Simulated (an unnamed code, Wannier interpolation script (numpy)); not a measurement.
**MoP: Hall response under strain**

Aim: follow the Hall conductivities of MoP as the cell is strained.

Calculated with the unnamed code; PBEsol, plane waves, spinors with spin–orbit coupling; Wannier interpolation.

## 1. Starting point

It takes space group P-6m2 (No. 187, hexagonal). The conventional cell has a = 3.223 Å, b = 3.223 Å, c = 3.191 Å, α = 90.00°, β = 90.00°, γ = 120.00°. Nearest to Mo lie 6 P at 2.45 Å. P has 6 Mo at 2.45 Å nearest. Farther neighbours are not listed.

As a file:

```cif
data_structure
_symmetry_space_group_name_H-M 'P-6m2'
_symmetry_Int_Tables_number 187
_cell_length_a 3.2230
_cell_length_b 3.2230
_cell_length_c 3.1910
_cell_angle_alpha 90.000
_cell_angle_beta 90.000
_cell_angle_gamma 120.000
_cell_volume 28.71
loop_
_atom_site_label
_atom_site_type_symbol
_atom_site_symmetry_multiplicity
_atom_site_Wyckoff_symbol
_atom_site_fract_x
_atom_site_fract_y
_atom_site_fract_z
_atom_site_occupancy
Mo1 Mo 1 a 0.00000 0.00000 0.00000 1
P1 P 1 d 0.33333 0.66667 0.50000 1
```

The cell is taken from the Crystallography Open Database. 

## 2. The state with spin–orbit coupling, the unnamed code

A spin Hall current needs spin–orbit coupling here, so the states are spinors from the start. The run fixes the density and the energy scale for the windows of the Wannier step. A path through the zone is solved too, as a test for the model.

input.yaml reads:

```yaml
crystal:
  lattice:
    - [3.223, 0.0, 0.0]
    - [-1.6115, 2.7911998764, 0.0]
    - [0.0, 0.0, 3.191]
  atoms:
    - { symbol: Mo, position: [0.0, 0.0, 0.0] }
    - { symbol: P, position: [0.3333333333, 0.6666666667, 0.5] }
kpoints:
  mp_grid: { grid: [8, 8, 7] }
  band_path:
    path:
      - [0.0, 0.0, 0.0]
      - [0.5, 0.0, 0.0]
      - [0.3333333333, 0.3333333333, 0.0]
      - [0.0, 0.0, 0.0]
      - [0.0, 0.0, 0.5]
      - [0.5, 0.0, 0.5]
    npoints: 15
scf:
  occupations: { method: fermi_dirac, width: 0.05 }
  n_extra_bands: 17
  max_iter: 120
hamiltonian:
  xc: pbesol
magnetization:
  noncollinear: true
  spin_orbit: true
output:
  write_bands: true
  eigenvalues: true
checkpoint:
  write: ck
```

Run with:

```sh
dft run input.yaml --threads 4 --pin off --max-ram 9216MiB --backend cpu --events-out ev --progress --plain --runs-dir out
```

Numbers of over 12 decimals in the logs are rounded to 6 here.

Log:

```text
scf.n_extra_bands = 17 over 19 filled bands (N_el = 19.0): the run solves 36 bands
Engine: dft, x86_64-unknown-linux-gnu
Pseudopotentials: kind: paw_fr
Pseudopotential: Mo, paw_fr, valence charge 14, recommended cutoff 420 eV (normal), Mo.paw#standard-fr
Pseudopotential: P, paw_fr, valence charge 5, recommended cutoff 420 eV (normal), P.paw#standard-fr
Functional definition: PBEsol
[...]
k-point 0: bands = [... 15 lower, 13.8808, 16.4569, 16.4569, 17.3848, 17.3848, 17.4835, 17.4835, 21.2806, ... 13 higher]
  k-point 1: bands = [... 15 lower, 14.0308, 16.3845, 16.3845, 16.7008, 16.7008, 16.7145, 16.8008, 21.6863, ... 13 higher]
  k-point 2: bands = [... 15 lower, 14.3651, 15.6711, 15.7326, 15.7326, 15.8084, 17.1024, 17.1024, 21.1591, ... 13 higher]
  k-point 39: bands = [... 15 lower, 13.6299, 15.7073, 15.7555, 18.7260, 18.7394, 20.2200, 20.2417, 20.5965, ... 13 higher]
[key lines of the parts left out:]
SCF converged after 7 iterations
Magnetization: |M| = 0.0000 μB,  M = (+0.0000, +0.0000, +0.0000) μB
Free energy (F): -5640.189922 eV
Fermi energy:    17.216598 eV
```

Run time: 2.4 s. Hardware: 4 threads of Intel Xeon Platinum 8559C (Emerald Rapids), shared host; peak memory 0.51 GiB; 8.3 s of CPU time.

Numbers from this step:

| Item | Value |
| --- | --- |
| Fermi energy | 17.22 eV |

The run, held to time reversal, converged; its Fermi energy lies at 17.22 eV on this program's zero.

## 3. The Wannier set

The dense sums are done on a tight-binding model made from this coarse mesh. The frozen window covers the Fermi energy, where the model has to be best; the outer window reaches high to give the trial orbitals states to project on.

Trial orbitals: Mo 5s, Mo 5p, Mo 4d, P 3s and P 3p (26 spinor functions). The windows are counted from the Fermi energy of the run before: outer to 42.1 eV above it, frozen to 3.0 eV.

input.yaml, the sections that differ from step 2:

```yaml
kpoints:
  mp_grid: { grid: [8, 8, 7] }
checkpoint:
  read: ck
output:
  wannier:
    kmesh: [5, 5, 4]
    projections:
      - { species: Mo, l: s, shell: 5 }
      - { species: Mo, l: p, shell: 5 }
      - { species: Mo, l: d, shell: 4 }
      - { species: P, l: s, shell: 3 }
      - { species: P, l: p, shell: 3 }
    seedname: w
    disentanglement: { window: [3.09, 59.34], frozen_window: [3.09, 20.22] }
# crystal, scf, hamiltonian, magnetization: as in step 2
```

Log:

```text
Mo: the file doesn't list 5p, so it is added from the neutral free atom; the dataset's partial waves leave at most 2.4e-3 of an orbital's norm unspanned inside its sphere
[...]
Crystal: 2 atoms, lattice volume = 28.706 Å³
Basis set: ecut = 420 eV, 551 PW (Γ)
Bands: 36, of which v1, the nominal top of the filled ones, is band 19 counted from 1 (18 counted from 0)
[...]
k-point 0: bands = [... 15 lower, 13.8808, 16.4569, 16.4569, 17.3848, 17.3848, 17.4835, 17.4835, 21.2806, ... 13 higher]
  k-point 1: bands = [... 15 lower, 14.0308, 16.3845, 16.3845, 16.7009, 16.7009, 16.7146, 16.8008, 21.6863, ... 13 higher]
  k-point 2: bands = [... 15 lower, 14.3651, 15.6712, 15.7327, 15.7327, 15.8085, 17.1024, 17.1024, 21.1591, ... 13 higher]
  k-point 39: bands = [... 15 lower, 13.6299, 15.7073, 15.7555, 18.7261, 18.7394, 20.2200, 20.2417, 20.5965, ... 13 higher]
[key lines of the parts left out:]
SCF converged after 2 iterations
Magnetization: |M| = 0.0000 μB,  M = (+0.0000, +0.0000, +0.0000) μB
Free energy (F): -5640.189922 eV
Fermi energy:    17.216631 eV
```

Elapsed: 7.5 s, on 4 threads; peak memory 0.68 GiB; 20 s of CPU time.

The run warns that some states missed the solver's threshold; the test on the path below shows whether that reached the model.

The run wrote the overlaps, projections and energies for the next step.

## 4. Interpolation on dense meshes

The spin Berry curvature peaks sharply where spin–orbit coupling splits states near the Fermi energy, so the sum is repeated on finer meshes, and a temperature smooths the occupation step.

A script picks the subspace from the projections, lowers the spread by a short descent, and takes spin and orbital operators from the orthonormalised projections. Pairs of states closer than 0.02 eV are damped in the spin and orbital sums (the key broadening serves the optics alone). Meshes are rounded to multiples of the Wannier mesh, and the results are averaged over the point group, which imposes its zeros and equalities. The tops of the windows are set anew from the energies on the Wannier mesh. The key l_leaves_out drops the listed p shells from the orbital operator. 

berry.in reads:

```
seed = w
model = projections
fermi_energy = 17.21660
temperature = 300
threads = 4
electrons = 11
meshes = 30 30 24  60 60 48  95 95 76
reduce_mesh = true
outer_window = 3.09 58.34
frozen_window = 3.09 20.22
subspace_iterations = 15
spread_steps = 150
start = atomic
l_leaves_out = 2  # p shells of the metals
broadening = 0.05
plane = -0.5 -0.0 -0.5  1 0 0  0 0 1
plane_points = 61
node_window = 0.2
node_mesh = 14
bands_file = bands.tsv
path = 0 0 0  0.5 0 0  0.33333333 0.33333333 0  0 0 0  0 0 0.5  0.5 0 0.5
check_window = 1.5
```

Run with:

```sh
python berry.py berry.in
```

Log:

```text
Wannier interpolation of Berry-phase quantities

 bands 78, functions 26, k-points 100 (5 5 4), neighbours 8
 states in the outer window: 60 to 68; frozen: 14 to 18
 subspace: Omega_I = 22.3653 A^2 after 15 iterations; least singular value of the projections 7.88e-02; spread descent 150 steps; share on the trial orbitals 0.9799
 total spread 28.4486 A^2
   n      centre (A)                     spread (A^2)
   1   -0.2527    0.5273    0.0398     1.2144
   2   -0.2530    0.5244    0.0421     1.2167
   3   -0.1810    0.2227   -0.6498     1.2174
   4   -0.1980    0.2260   -0.6477     1.2102
   5    0.6848    0.4967    0.1691     1.2220
   6    0.7159    0.4948    0.1445     1.2180
[...]
sums are averaged over 24 operations of the point group (12 with time reversal)
 Fermi level of the model for 11 electrons at 300 K: 17.1330 eV (-84 meV from the typed one)

 bands on the path within 1.5 eV of the Fermi level: miss against the run's own, r.m.s. 26.2 meV, largest 173 meV (640 levels)
 model ready after 13 s

 anomalous Hall conductivity at the Fermi level (S/cm)
   mesh            T = 0: yz          zx          xy    |  T: yz          zx          xy       seconds   points summed
   30   30   24          0.0         0.0         0.0  |         0.0         0.0         0.0       5.6     21600
   60   60   48          0.0         0.0         0.0  |         0.0         0.0         0.0       3.5     13300
   95   95   76          0.0         0.0         0.0  |         0.0         0.0         0.0      10.2     40000
 mesh 30 30 24: spin Hall z:xy x:yz y:zx     247.1     248.4     131.3; orbital    1482.4    2299.7    2993.9; Nernst   0.000   0.000   0.000
 mesh 60 60 48: spin Hall z:xy x:yz y:zx     254.1     251.9      62.3; orbital    1495.1    2298.4    2999.2; Nernst   0.000   0.000   0.000
 mesh 95 95 76: spin Hall z:xy x:yz y:zx     251.0     252.6      68.0; orbital    1499.5    2299.0    2995.9; Nernst   0.000   0.000   0.000
 largest part removed by the averaging on the shifted mesh 30 30 24 (noise of model and mesh): ahc 3, shc 41, ohc 30

 at the Fermi level, T = 300 K: states below 11.000, density of states 0.799 /eV a cell
[...]
plasma energies xx yy zz (eV):    5.152    5.152    6.011
[...]
spin Hall conductivity ((hbar/e) S/cm); rows current, columns field
   x         0.0        0.0        0.0
             0.0        0.0      252.6
             0.0      -68.0        0.0
   y         0.0        0.0     -252.6
             0.0        0.0        0.0
            68.0        0.0        0.0
   z         0.0      251.0        0.0
          -251.0        0.0        0.0
             0.0        0.0        0.0
 orbital (atom-centred) Hall conductivity ((hbar/e) S/cm); rows current, columns field
   x         0.0        0.0        0.0
             0.0        0.0     2299.0
             0.0    -2995.9        0.0
   y         0.0        0.0    -2299.0
             0.0        0.0        0.0
          2995.9        0.0        0.0
   z         0.0     1499.5        0.0
         -1499.5        0.0        0.0
             0.0        0.0        0.0
[...]
curvature map on 61 x 61 points: largest |Omega| x y z (A^2)       52.7       50.2      659.9

 touching points of neighbouring bands within 0.2 eV: 6 found (1 s; the search isn't exhaustive)
    k (fractional)              lower band  E-EF (eV)  Chern number
   0.0000   0.2000   0.0000       11       0.041 line or unresolved
   0.2000   0.0000   0.0000       11       0.041 line or unresolved
   0.0000  -0.2000   0.0000       11       0.041 line or unresolved
  -0.2000   0.0000   0.0000       11       0.041 line or unresolved
  -0.2000   0.2000   0.0000       11       0.041 line or unresolved
   0.2000  -0.2000   0.0000       11       0.041 line or unresolved

 done after 35 s
```

Elapsed: 35 s, on 4 threads; peak memory 0.41 GiB.

Counting electrons on the dense mesh moves the Fermi energy by -84 meV from the typed one; the mesh and smearing of the self-consistent run and the miss of the model all enter. All sums of the script use the moved value.

The model follows the run's bands within 1.5 eV of the Fermi energy to 26 meV r.m.s. and 173 meV at worst, inside the 50 and 400 meV that were set as limits.

On the meshes from coarse to fine the spin Hall component z:xy at 300 K reads 247, 254 and 251 (hbar/e) S/cm. The last step changes it by about 1 %, so at the Fermi energy the sum has settled for this model.

T = 300 K, mesh [95, 95, 76]. Spin Hall conductivity against shift of the Fermi energy, zero at the neutral filling; values in (hbar/e) S/cm:

```
shift of the Fermi energy (eV)   z:xy   x:yz   y:zx
                         -1.50   -129   -155   -251
                         -1.40  -88.6   -292   -228
                         -1.30  -48.8   -373   -224
                         -1.20  -17.7   -417   -247
                         -1.10   10.9   -349   -224
                         -1.00   49.3   -138   -145
                         -0.90   93.7   90.3   26.4
                         -0.80    106    232    234
                         -0.65   69.3    294    277
                         -0.55   89.3    343    296
                         -0.45    129    384    274
                         -0.35    166    369    230
                         -0.25    198    320    171
                         -0.15    216    279    121
                         -0.05    236    261   82.3
                          0.00    251    253     68
                          0.05    269    244   55.5
                          0.15    303    225     19
                          0.25    357    209  -14.2
                          0.35    358    198  -16.7
                          0.45    302    194  -25.6
                          0.55    258    157  -29.6
                          0.65    215   85.6   -6.3
                          0.80   94.5    4.6  -57.4
                          0.90     36  -16.2  -67.8
                          1.00  -10.9  -15.7  -58.8
                          1.10    -98   -9.2  -37.3
                          1.20   -208    7.4  -11.5
                          1.30   -214   22.1     18
                          1.40  -73.9    -15   61.6
                          1.50   13.9  -45.6    146
```

## 5. The state with spin–orbit coupling, the unnamed code

The cell is changed (volume strain +0.060, counted from the unstrained cell), and the chain is run anew.

The cell differs from the one that the last finished run ended in (a 3.223 → 3.286 Å, b 3.223 → 3.286 Å, c 3.191 → 3.254 Å).

input.yaml, the sections that differ from step 3:

```yaml
crystal:
  lattice:
    - [3.28621213, 0.0, 0.0]
    - [-1.64310606, 2.84594318, 0.0]
    - [0.0, 0.0, 3.25358452]
  atoms:
    - { symbol: Mo, position: [0.0, 0.0, 0.0] }
    - { symbol: P, position: [0.3333333333, 0.6666666667, 0.5] }
kpoints:
  mp_grid: { grid: [7, 7, 7] }
  band_path:
    path:
      - [0.0, 0.0, 0.0]
      - [0.5000000006, 2.0e-10, 0.0]
      - [0.3333333338, 0.3333333331, 0.0]
      - [0.0, 0.0, 0.0]
      - [0.0, 0.0, 0.5]
      - [0.5000000006, 2.0e-10, 0.5]
    npoints: 15
output:
  write_bands: true
  eigenvalues: true
checkpoint:
  write: ck
# scf, hamiltonian, magnetization: as in step 3
```

Run with:

```sh
dft run input.yaml --threads 4 --pin off --max-ram 9216MiB --backend cpu --events-out ev --progress --plain --runs-dir out
```

Log:

```text
[...]
Crystal: 2 atoms, lattice volume = 30.429 Å³
Basis set: ecut = 420 eV, 611 PW (Γ)
Bands: 36, of which v1, the nominal top of the filled ones, is band 19 counted from 1 (18 counted from 0)
Symmetry: 12 space group operations + 12 with time reversal
[...]
k-points: 32 of 343 (time reversal used)
Projection manifold: j_resolved (fully-relativistic pseudo-atomic orbitals)
[...]
k-point 0: bands = [... 15 lower, 12.9138, 15.2283, 15.2283, 16.1732, 16.1732, 16.2713, 16.2713, 19.8331, ... 13 higher]
  k-point 1: bands = [... 15 lower, 13.0534, 15.1848, 15.1848, 15.5574, 15.5574, 15.5698, 15.6598, 20.1663, ... 13 higher]
  k-point 2: bands = [... 15 lower, 13.3618, 14.6186, 14.6873, 14.6873, 14.7601, 15.8922, 15.8922, 19.7421, ... 13 higher]
  k-point 31: bands = [... 15 lower, 12.5359, 14.5605, 14.6126, 17.4495, 17.4581, 18.6238, 18.6826, 18.8951, ... 13 higher]
[key lines of the parts left out:]
SCF converged after 8 iterations
Magnetization: |M| = 0.0000 μB,  M = (+0.0000, +0.0000, +0.0000) μB
Free energy (F): -5640.087497 eV
Fermi energy:    15.875937 eV
```

The job ended after 2.2 s (4 threads; peak memory 0.5 GiB; 7.8 s of CPU time).

Numbers from this step:

| Quantity | Value |
| --- | --- |
| Fermi energy | 15.88 eV |

The run, held to time reversal, converged; its Fermi energy lies at 15.88 eV on this program's zero.

## 6. The Wannier set

The Wannier step is made anew for this run.

Trial orbitals: Mo 5s, Mo 5p, Mo 4d, P 3s and P 3p (26 spinor functions). The windows are counted from the Fermi energy of the run before: outer to 40.5 eV above it, frozen to 3.0 eV.

input.yaml, the sections that differ from step 5:

```yaml
kpoints:
  mp_grid: { grid: [7, 7, 7] }
checkpoint:
  read: ck
output:
  wannier:
    kmesh: [5, 5, 4]
    projections:
      - { species: Mo, l: s, shell: 5 }
      - { species: Mo, l: p, shell: 5 }
      - { species: Mo, l: d, shell: 4 }
      - { species: P, l: s, shell: 3 }
      - { species: P, l: p, shell: 3 }
    seedname: w
    disentanglement: { window: [2.3, 56.4], frozen_window: [2.3, 18.88] }
# crystal, scf, hamiltonian, magnetization: as in step 5
```

Log:

```text
[...]
Crystal: 2 atoms, lattice volume = 30.429 Å³
Basis set: ecut = 420 eV, 611 PW (Γ)
Bands: 36, of which v1, the nominal top of the filled ones, is band 19 counted from 1 (18 counted from 0)
Symmetry: 12 space group operations + 12 with time reversal
[...]
k-points: 32 of 343 (time reversal used)
Projection manifold: j_resolved (fully-relativistic pseudo-atomic orbitals)
[...]
k-point 0: bands = [... 15 lower, 12.9138, 15.2283, 15.2283, 16.1732, 16.1732, 16.2713, 16.2713, 19.8331, ... 13 higher]
  k-point 1: bands = [... 15 lower, 13.0534, 15.1848, 15.1848, 15.5574, 15.5574, 15.5698, 15.6598, 20.1663, ... 13 higher]
  k-point 2: bands = [... 15 lower, 13.3618, 14.6186, 14.6873, 14.6873, 14.7601, 15.8922, 15.8922, 19.7421, ... 13 higher]
  k-point 31: bands = [... 15 lower, 12.5359, 14.5605, 14.6126, 17.4495, 17.4582, 18.6238, 18.6826, 18.8951, ... 13 higher]
[key lines of the parts left out:]
SCF converged after 2 iterations
Magnetization: |M| = 0.0000 μB,  M = (+0.0000, +0.0000, +0.0000) μB
Free energy (F): -5640.087497 eV
Fermi energy:    15.875942 eV
```

It took 7.4 s on 4 threads; peak memory 0.69 GiB.

The run warns that some states missed the solver's threshold; the test on the path below shows whether that reached the model.

The run wrote the overlaps, projections and energies for the next step.

[end of part 1 of 2]

[Logs and program files are shortened in this print: banners, set-up blocks, solver, clock and traceback lines can be left out without a mark of their own.]

[Logs are printed without paths, hosts, clocks, repeated set-up lines and the standing remarks that a program may print on its own settings, such as how far it seeks lower states.]

[Hosts, paths, dates, database ids (printed as entryN), source tags and the programs' standing remarks are cut or masked in the printed files.]

[Where a cell is said to come from a database of computed structures, the database is the Materials Project.]

[Lattice constants of own cells that a recipe calls measured were typed without a cited source.]
